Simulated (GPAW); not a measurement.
# Core-hole calculation of the S K edge in BaS (Fm-3m), part 3 of 3

How does the S K edge of BaS (Fm-3m) move when the bonds are compressed or stretched?

GPAW 26.7.0; X-ray absorption from dipole matrix elements to empty bands, plane-wave PAW PBE.

So far. Step 4 (Spectrum with FCH, S atom 2): The hole costs E(hole) − E(ground) = 2475.33 eV, and the lowest empty level of the hole cell on the spectrum's mesh lies at 7.12 eV, which puts the zero at 2482.45 eV. One term is added: -16.94 eV, since the hole is spin-paired here and a spin-polarised one costs that much less in the free atom (computed apart). The photon energy is then 2465.51 eV. The functional and the charged cell's background leave an error of a few eV in such absolute values.

### Step 8. Spectrum with FCH, S atom 2

Shorter bonds are expected to push antibonding states and scattering resonances up, and longer ones down; the cell is scaled to test that.

Changed against the first core-hole run: volume scale from 1 to 0.94.

The input, xas.py:

```python
import numpy as np
from ase import Atoms
from ase.parallel import parprint, paropen
from gpaw import GPAW, PW, FermiDirac, Mixer, MixerDif, setup_paths
from gpaw.test import gen
setup_paths.insert(0, '.')
gen('S', name='fch1s', xcname='PBE', corehole=(1, 0, 1), write_xml=True)
from gpaw.mpi import world
world.barrier()

atoms = Atoms('Ba4S4',
    cell=[[0, 0, 6.25710627],
     [6.25710627, 0, 0],
     [0, 6.25710627, 0]],
    scaled_positions=[[0, 0, 0],
     [0, 0.5, 0.5],
     [0.5, 0.5, 0],
     [0.5, 0, 0.5],
     [0.5, 0.5, 0.5],
     [0.5, 0, 0],
     [0, 0, 0.5],
     [0, 0.5, 0]],
    pbc=True)
atoms.calc = calc = GPAW(legacy_gpaw=True, mode=PW(430), xc='PBE', setups={4: 'fch1s'},
    kpts={'size': (3, 3, 3), 'gamma': True}, occupations=FermiDirac(0.02),
    charge=0, mixer=Mixer(0.1, 5, 50), maxiter=150,
    convergence={'density': 0.0001}, txt='scf.txt')
energy = atoms.get_potential_energy() + calc.get_reference_energy()
ef = calc.get_fermi_level()
out = dict(energy=energy, fermi=ef, forces=atoms.get_forces().tolist())
parprint(f'all-electron energy {energy:.4f} eV, Fermi level {ef:.4f} eV')
ev = np.array([[calc.get_eigenvalues(k, s) for k in range(len(calc.get_ibz_k_points()))] for s in range(calc.get_number_of_spins())])
out['homo'], out['lumo'], out['counts'] = ev[ev < ef].max(), ev[ev > ef].min(), sorted(set((ev < ef).sum((0, 2)).tolist()))
out['filled'] = (ev[:, 0] < ef).sum(1).tolist()

from ase.units import Ha
from gpaw.xas import dipole_matrix_elements
nb = int(calc.get_number_of_electrons() / 2) + 148
top, nb = nb, nb + 8 + nb // 12
nscf = calc.fixed_density(kpts={'size': (4, 4, 4), 'gamma': True}, nbands=nb,
    convergence={'bands': top, 'eigenstates': 1e-5}, maxiter=60, txt='nscf.txt')
cell = atoms.cell.array
ops = [cell.T @ U.T @ np.linalg.inv(cell.T) for U in nscf.wfs.kd.symmetry.op_scc]
filled = [32]  # bands filled in the ground state, by spin
E = np.arange(-6, 34, 0.1)
fwhm = np.interp(E, [4, 25], [0.9, 3.5])
Y, X, zero, highest = 0, 0, 1e9, 1e9
for spin in range(nscf.get_number_of_spins()):
    wfs = nscf.wfs
    A = dipole_matrix_elements(wfs.setups[4])
    eps = np.zeros((wfs.kd.nibzkpts, nb))
    d = np.zeros((3, A.shape[1], wfs.kd.nibzkpts, nb), complex)
    for kpt in wfs.kpt_u:
        if kpt.s == spin and 4 in kpt.P_ani:
            eps[kpt.k] = kpt.eps_n * Ha
            d[:, :, kpt.k] = (kpt.weight * wfs.nspins / 2) ** 0.5 * np.inner(A, kpt.P_ani[4])
    world.sum(eps)
    world.sum(d)
    T = np.einsum('amkn,bmkn->abkn', d, d.conj()).real
    T = sum(np.einsum('ai,ijkn,bj->abkn', R, T, R) for R in ops) / len(ops)
    empty = np.ones_like(eps, bool) & (np.arange(nb) >= filled[spin])
    zero, highest = min(zero, eps[empty].min()), min(highest, eps[:, top - 1].min())
    lines = [(eps, T, empty)] if spin == 0 else lines + [(eps, T, empty)]
for eps, T, empty in lines:
    f = np.einsum('aakn->akn', T).reshape(3, -1)
    x = eps.ravel() - zero
    w = np.interp(x, E, fwhm) / 2.35482
    g = np.exp(-0.5 * ((E[:, None] - x) / w) ** 2) / (w * (2 * np.pi) ** 0.5)
    Y = Y + (f * empty.ravel()) @ g.T
    X = X + (f * ~empty.ravel()) @ g.T
out.update(E=E.round(2).tolist(), xas=Y.tolist(), xes=X.tolist(), zero=zero, valid=highest - zero, nk=len(eps), nb=nb)
for i in range(0, len(E), 10):
    parprint(f'{E[i]:7.2f}', *(f'{v:10.3e}' for v in Y[:, i]))
import json
with paropen('out.json', 'w') as f:
    json.dump(out, f)
```

On the command line:

```bash
> OMP_NUM_THREADS=1 mpirun -n 2 gpaw python xas.py
```

Numbers of over 12 decimals in the logs are rounded to 6 here.

What it wrote:

```text
Input parameters:
  convergence: {density: 0.0001}
  kpts: {gamma: True,
         size: (3, 3, 3)}
  maxiter: 150
  mixer: {backend: pulay,
          beta: 0.1,
          method: separate,
          nmaxold: 5,
          weight: 50}
  mode: {ecut: 430.0,
         name: pw}
  occupations: {fixmagmom: False,
                name: fermi-dirac,
                width: 0.02}
  setups: {4: fch1s}
  xc: PBE

Initialize ...

[...]
*p    :     0.281008
*d    :     0.000000
--------------------------------

Diagonalizing with gridspacing h=0.050

state   all-electron     PAW
-------------------------------
3s:      -1.143740    -1.144551
3p:      -0.718992    -0.719674
*d:                   -0.150764
*f:                   -0.016520
-------------------------------
all-electron energy -926107.3838 eV, Fermi level 6.6974 eV
[...]
32.00  2.136e-06  2.136e-06  2.136e-06
  33.00  2.297e-06  2.297e-06  2.297e-06
[key lines of the parts left out:]
Converged after 19 iterations.
Dipole moment: (-0.000000, -0.000000, -0.000000) |e|*Ang
Free energy:    -59.680007
Fermi level: 6.69741
```

Run time: 2.5 min. Hardware: 2 MPI ranks of Arm Neoverse V1, shared host; peak memory 0.38 GiB; 5 min of CPU time.

| E (eV) | first run | this run |
| --- | --- | --- |
| -2.0 | 0.00 | 0.00 |
| -1.0 | 0.00 | 0.00 |
| 0.0 | 0.02 | 0.02 |
| 1.0 | 0.29 | 0.26 |
| 2.0 | 0.98 | 0.62 |
| 3.0 | 2.08 | 1.70 |
| 4.0 | 1.12 | 1.85 |
| 5.0 | 1.52 | 0.86 |
| 6.0 | 1.24 | 1.66 |
| 7.0 | 0.80 | 0.99 |
| 8.0 | 0.65 | 0.71 |
| 9.0 | 0.74 | 0.68 |
| 10.0 | 0.85 | 0.80 |
| 11.0 | 1.16 | 1.03 |
| 12.0 | 1.06 | 1.19 |
| 13.0 | 0.85 | 0.98 |
| 14.0 | 0.95 | 0.83 |
| 15.0 | 1.14 | 0.99 |
| 16.0 | 1.16 | 1.16 |
| 17.0 | 1.02 | 1.17 |
| 18.0 | 0.85 | 1.05 |
| 19.0 | 0.91 | 0.87 |
| 20.0 | 1.13 | 0.92 |
| 21.0 | 1.22 | 1.12 |
| 22.0 | 1.06 | 1.21 |
| 23.0 | 0.85 | 1.07 |
| 24.0 | 0.71 | 0.87 |
| 25.0 | 0.69 | 0.73 |
| 26.0 | 0.80 | 0.68 |
| 27.0 | 0.95 | 0.76 |
| 28.0 | 1.01 | 0.93 |
| 29.0 | 0.96 | 1.03 |
| 30.0 | 0.92 | 0.99 |

Against the first run the r.m.s. difference is 21 %. A shift of +0.4 eV leaves 8 %. The highest intensity below 16 eV goes from 3.2 eV (2.16) to 3.6 eV (2.31).

The photon energy of the zero moves by -0.13 eV.

### Step 9. Supercell without a hole, the energy reference

The cell changes for the next run, so it gets a reference energy of its own.

The cell differs from the one that the last finished run ended in (a 6.257 → 6.323 Å, b 6.257 → 6.323 Å, c 6.257 → 6.323 Å).

The input, scf.py:

```python
import numpy as np
from ase import Atoms
from ase.parallel import parprint, paropen
from gpaw import GPAW, PW, FermiDirac, Mixer, MixerDif, setup_paths
from gpaw.test import gen
setup_paths.insert(0, '.')
gen('S', name='nch1s', xcname='PBE', corehole=(1, 0, 0), write_xml=True)
from gpaw.mpi import world
world.barrier()

atoms = Atoms('Ba4S4',
    cell=[[0, 0, 6.32297539],
     [6.32297539, 0, 0],
     [0, 6.32297539, 0]],
    scaled_positions=[[0, 0, 0],
     [0, 0.5, 0.5],
     [0.5, 0.5, 0],
     [0.5, 0, 0.5],
     [0.5, 0.5, 0.5],
     [0.5, 0, 0],
     [0, 0, 0.5],
     [0, 0.5, 0]],
    pbc=True)
atoms.calc = calc = GPAW(legacy_gpaw=True, mode=PW(430), xc='PBE', setups={4: 'nch1s'},
    kpts={'size': (3, 3, 3), 'gamma': True}, occupations=FermiDirac(0.02),
    charge=0, mixer=Mixer(0.1, 5, 50), maxiter=150,
    convergence={'density': 0.0001}, txt='scf.txt')
energy = atoms.get_potential_energy() + calc.get_reference_energy()
ef = calc.get_fermi_level()
out = dict(energy=energy, fermi=ef, forces=atoms.get_forces().tolist())
parprint(f'all-electron energy {energy:.4f} eV, Fermi level {ef:.4f} eV')
ev = np.array([[calc.get_eigenvalues(k, s) for k in range(len(calc.get_ibz_k_points()))] for s in range(calc.get_number_of_spins())])
out['homo'], out['lumo'], out['counts'] = ev[ev < ef].max(), ev[ev > ef].min(), sorted(set((ev < ef).sum((0, 2)).tolist()))
out['filled'] = (ev[:, 0] < ef).sum(1).tolist()
import json
with paropen('out.json', 'w') as f:
    json.dump(out, f)
```

On the command line:

```bash
> OMP_NUM_THREADS=1 mpirun -n 2 gpaw python scf.py
```

What it wrote:

```text
Input parameters:
  convergence: {density: 0.0001}
  kpts: {gamma: True,
         size: (3, 3, 3)}
  maxiter: 150
  mixer: {backend: pulay,
          beta: 0.1,
          method: separate,
          nmaxold: 5,
          weight: 50}
  mode: {ecut: 430.0,
         name: pw}
  occupations: {fixmagmom: False,
                name: fermi-dirac,
                width: 0.02}
  setups: {4: nch1s}
  xc: PBE

Initialize ...

[...]
3s(2) :    -0.634076     1.192540
*s    :     0.365924
3p(4) :    -0.257545     0.999977
*p    :     0.742455
*d    :     0.000000
--------------------------------

Diagonalizing with gridspacing h=0.050

state   all-electron     PAW
-------------------------------
3s:      -0.634076    -0.634693
3p:      -0.257545    -0.257957
*d:                    0.042231
*f:                    0.074234
-------------------------------
all-electron energy -928582.3283 eV, Fermi level 6.2584 eV
[key lines of the parts left out:]
Converged after 18 iterations.
Dipole moment: (-0.000000, -0.000000, -0.000000) |e|*Ang
Free energy:    -40.478325
Fermi level: 6.25838
```

Elapsed: 14 s, on 2 MPI ranks; peak memory 0.23 GiB; 28 s of CPU time.

Reference energy: -928582.328 eV with the cores included.

### Step 10. Spectrum with FCH, S atom 2

Shorter bonds are expected to push antibonding states and scattering resonances up, and longer ones down; the cell is scaled to test that.

Changed against the first core-hole run: volume scale from 1 to 0.97.

xas.py, as its differences from that of step 8:

```diff
@@ -11,5 +11,5 @@
 atoms = Atoms('Ba4S4',
-    cell=[[0, 0, 6.25710627],
-     [6.25710627, 0, 0],
-     [0, 6.25710627, 0]],
+    cell=[[0, 0, 6.32297539],
+     [6.32297539, 0, 0],
+     [0, 6.32297539, 0]],
     scaled_positions=[[0, 0, 0],
@@ -37,3 +37,3 @@
 from gpaw.xas import dipole_matrix_elements
-nb = int(calc.get_number_of_electrons() / 2) + 148
+nb = int(calc.get_number_of_electrons() / 2) + 153
 top, nb = nb, nb + 8 + nb // 12
```

On the command line:

```bash
> OMP_NUM_THREADS=1 mpirun -n 2 gpaw python xas.py
```

What it wrote:

```text
Input parameters:
  convergence: {density: 0.0001}
  kpts: {gamma: True,
         size: (3, 3, 3)}
  maxiter: 150
  mixer: {backend: pulay,
          beta: 0.1,
          method: separate,
          nmaxold: 5,
          weight: 50}
  mode: {ecut: 430.0,
         name: pw}
  occupations: {fixmagmom: False,
                name: fermi-dirac,
                width: 0.02}
  setups: {4: fch1s}
  xc: PBE

Initialize ...

[...]
*p    :     0.281008
*d    :     0.000000
--------------------------------

Diagonalizing with gridspacing h=0.050

state   all-electron     PAW
-------------------------------
3s:      -1.143740    -1.144551
3p:      -0.718992    -0.719674
*d:                   -0.150764
*f:                   -0.016520
-------------------------------
all-electron energy -926107.2712 eV, Fermi level 6.3162 eV
[...]
32.00  2.285e-06  2.285e-06  2.285e-06
  33.00  2.411e-06  2.411e-06  2.411e-06
[key lines of the parts left out:]
Converged after 20 iterations.
Dipole moment: (-0.000000, -0.000000, -0.000000) |e|*Ang
Free energy:    -59.567359
Fermi level: 6.31623
```

Wall time 2.5 min (2 MPI ranks); peak memory 0.39 GiB; 5 min of CPU time.

| E (eV) | first run | this run |
| --- | --- | --- |
| -2.0 | 0.00 | 0.00 |
| -1.0 | 0.00 | 0.00 |
| 0.0 | 0.02 | 0.02 |
| 1.0 | 0.29 | 0.27 |
| 2.0 | 0.98 | 0.79 |
| 3.0 | 2.08 | 1.93 |
| 4.0 | 1.12 | 1.45 |
| 5.0 | 1.52 | 1.19 |
| 6.0 | 1.24 | 1.47 |
| 7.0 | 0.80 | 0.86 |
| 8.0 | 0.65 | 0.67 |
| 9.0 | 0.74 | 0.72 |
| 10.0 | 0.85 | 0.82 |
| 11.0 | 1.16 | 1.10 |
| 12.0 | 1.06 | 1.15 |
| 13.0 | 0.85 | 0.89 |
| 14.0 | 0.95 | 0.87 |
| 15.0 | 1.14 | 1.08 |
| 16.0 | 1.16 | 1.17 |
| 17.0 | 1.02 | 1.12 |
| 18.0 | 0.85 | 0.93 |
| 19.0 | 0.91 | 0.86 |
| 20.0 | 1.13 | 1.02 |
| 21.0 | 1.22 | 1.20 |
| 22.0 | 1.06 | 1.16 |
| 23.0 | 0.85 | 0.96 |
| 24.0 | 0.71 | 0.78 |
| 25.0 | 0.69 | 0.69 |
| 26.0 | 0.80 | 0.72 |
| 27.0 | 0.95 | 0.86 |
| 28.0 | 1.01 | 1.00 |
| 29.0 | 0.96 | 1.01 |
| 30.0 | 0.92 | 0.94 |

Against the first run the r.m.s. difference is 11 %. The highest intensity below 16 eV goes from 3.2 eV (2.16) to 3.4 eV (2.22).

The photon energy of the zero moves by -0.06 eV.

### Step 11. The volumes side by side

| volume | nearest distance (Å) | shift of the zero (eV) | maximum 1 (eV above own zero) | maximum 2 (eV above own zero) | maximum 3 (eV above own zero) | maximum 4 (eV above own zero) |
| --- | --- | --- | --- | --- | --- | --- |
| 0.91 | 3.095 | -0.21 | 3.8 | 6.1 | 12.3 | 22.4 |
| 0.94 | 3.129 | -0.13 | 3.6 | 5.8 | 11.9 | 21.8 |
| 0.97 | 3.161 | -0.06 | 3.4 | 5.6 | 11.6 | 21.3 |
| 1 | 3.194 | +0.00 | 3.2 | 5.3 | 11.3 | 20.8 |

The curves, each shifted by its zero's change so that they share one photon-energy axis, counted from the zero at V × 1:

| E (eV) | V × 0.91 | V × 0.94 | V × 0.97 | V × 1 |
| --- | --- | --- | --- | --- |
| -2.0 | 0.00 | 0.00 | 0.00 | 0.00 |
| -1.0 | 0.00 | 0.00 | 0.00 | 0.00 |
| 0.0 | 0.04 | 0.03 | 0.02 | 0.02 |
| 1.0 | 0.28 | 0.28 | 0.29 | 0.29 |
| 2.0 | 0.71 | 0.79 | 0.88 | 0.98 |
| 3.0 | 1.62 | 1.84 | 1.99 | 2.08 |
| 4.0 | 1.84 | 1.57 | 1.33 | 1.12 |
| 5.0 | 0.79 | 1.01 | 1.27 | 1.52 |
| 6.0 | 1.68 | 1.59 | 1.43 | 1.24 |
| 7.0 | 1.05 | 0.92 | 0.84 | 0.80 |
| 8.0 | 0.72 | 0.69 | 0.66 | 0.65 |
| 9.0 | 0.67 | 0.70 | 0.73 | 0.74 |
| 10.0 | 0.81 | 0.82 | 0.83 | 0.85 |
| 11.0 | 1.02 | 1.06 | 1.11 | 1.16 |
| 12.0 | 1.19 | 1.18 | 1.13 | 1.06 |
| 13.0 | 1.02 | 0.94 | 0.88 | 0.85 |
| 14.0 | 0.82 | 0.84 | 0.88 | 0.95 |
| 15.0 | 0.93 | 1.02 | 1.09 | 1.14 |
| 16.0 | 1.13 | 1.17 | 1.17 | 1.16 |
| 17.0 | 1.19 | 1.17 | 1.11 | 1.02 |
| 18.0 | 1.12 | 1.02 | 0.92 | 0.85 |
| 19.0 | 0.93 | 0.86 | 0.86 | 0.91 |
| 20.0 | 0.88 | 0.94 | 1.04 | 1.13 |
| 21.0 | 1.05 | 1.15 | 1.21 | 1.22 |
| 22.0 | 1.20 | 1.20 | 1.15 | 1.06 |
| 23.0 | 1.13 | 1.04 | 0.95 | 0.85 |
| 24.0 | 0.94 | 0.85 | 0.77 | 0.71 |
| 25.0 | 0.78 | 0.72 | 0.68 | 0.69 |
| 26.0 | 0.69 | 0.68 | 0.72 | 0.80 |
| 27.0 | 0.70 | 0.78 | 0.87 | 0.95 |
| 28.0 | 0.84 | 0.95 | 1.00 | 1.01 |
| 29.0 | 1.00 | 1.03 | 1.00 | 0.96 |
| 30.0 | 1.03 | 0.98 | 0.93 | 0.92 |

### Step 12. Results

```yaml
absorber_and_edge: S K, atom 2 of the ground-state input (counted from 1)
surroundings: 6 Ba at 3.19 Å (octahedral, site symmetry m-3m)
highest_intensity_below_16_ev: 3.2 eV above the zero, height 2.16
photon_energy_of_the_zero_with_the_added_terms: 2465.5 eV (raw 2482.4 eV; uncertain by a few eV)
```

In words: From V × 0.91 to V × 1 the nearest distance grows by 0.099 Å and the zero moves by +0.21 eV. Above their own zero, the maxima move from 3.8 to 3.2 eV, from 6.1 to 5.3 eV, from 12.3 to 11.3 eV and from 22.4 to 20.8 eV. The one highest in energy moves most, in the direction that the rule ΔE·R² ≈ constant for scattering resonances gives. The S K edge of atom 2, with 6 Ba at 3.19 Å (octahedral, site symmetry m-3m), has its highest intensity of the first 16 eV at 3.2 eV above the zero, near 2469 eV in photon energy (uncertain by a few eV), 2.2 times the mean level of the first 20 eV (Gaussian full width 0.9 eV up to 4 eV, rising linearly to 3.5 eV at 25 eV). The holes are only 6.4 Å apart, so the shape is probably not converged with cell size; no larger cell was run here. The mesh is coarse (0.25 Å⁻¹ between points), so small maxima may be mesh ripples. Lifetime broadening is put in by hand, and intensities beyond about 20 eV depend on it and on the partial waves. The structure is a published determination, not relaxed.

[Banner, clock and machine lines of the logs are left out without a mark of their own.]

[Logs are printed without paths, hosts, clocks, repeated set-up lines and the standing remarks that a program may print on its own settings, such as how far it seeks lower states.]

[Hosts, paths, dates, database ids (printed as entryN), source tags and the programs' standing remarks are cut or masked in the printed files.]

[Lists of maxima count a maximum above −3 eV only where it reaches 4 % of the highest in the window and stands out from its surroundings by 2 % of it (1.5 % where it reaches 55 %); shoulders and weaker maxima are passed over, and of the rest the first, up to two pre-edge ones and the few strongest are named.]
